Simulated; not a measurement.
```json
{"subject": "Hf2S (P6_3/mmc): relaxation for a chemical potential", "lattice_ang": [[3.3814, 0.0, -0.0], [-1.6907, 2.9284, -0.0], [0.0, -0.0, 11.7442]], "atoms": [["Hf", 0.6667, 0.3333, 0.8997], ["Hf", 0.3333, 0.6667, 0.3997], ["Hf", 0.6667, 0.3333, 0.6003], ["Hf", 0.3333, 0.6667, 0.1003], ["S", 1.0, 1.0, 0.75], ["S", 0.0, 0.0, 0.25]], "method": "plane-wave PAW DFT, r2SCAN; relaxation of a reference phase for chemical potentials; PAW set soft_1", "program": "unnamed code", "settings": "cutoff 500 eV, 13×13×4 k-mesh, smearing width 0.05 eV, PAW set soft 1", "cost": "1 run, 80 s in all on 4 threads of Arm Neoverse V2, shared host (the runs of this entry)", "results": {"formation_energy_from_hf_hcp_and_s_pnnm": "-1.171 eV/atom", "volume_per_atom_start_and_end": "19.26 and 19.38 Å³", "cell_vectors_at_the_end_lengths": "3.381, 3.381, 11.744 Å"}}
```

[Logs are printed without paths, hosts, clocks, repeated set-up lines and the standing remarks that a program may print on its own settings, such as how far it seeks lower states.]

[Hosts, paths, dates, database ids (printed as entryN), source tags and the programs' standing remarks are cut or masked in the printed files.]
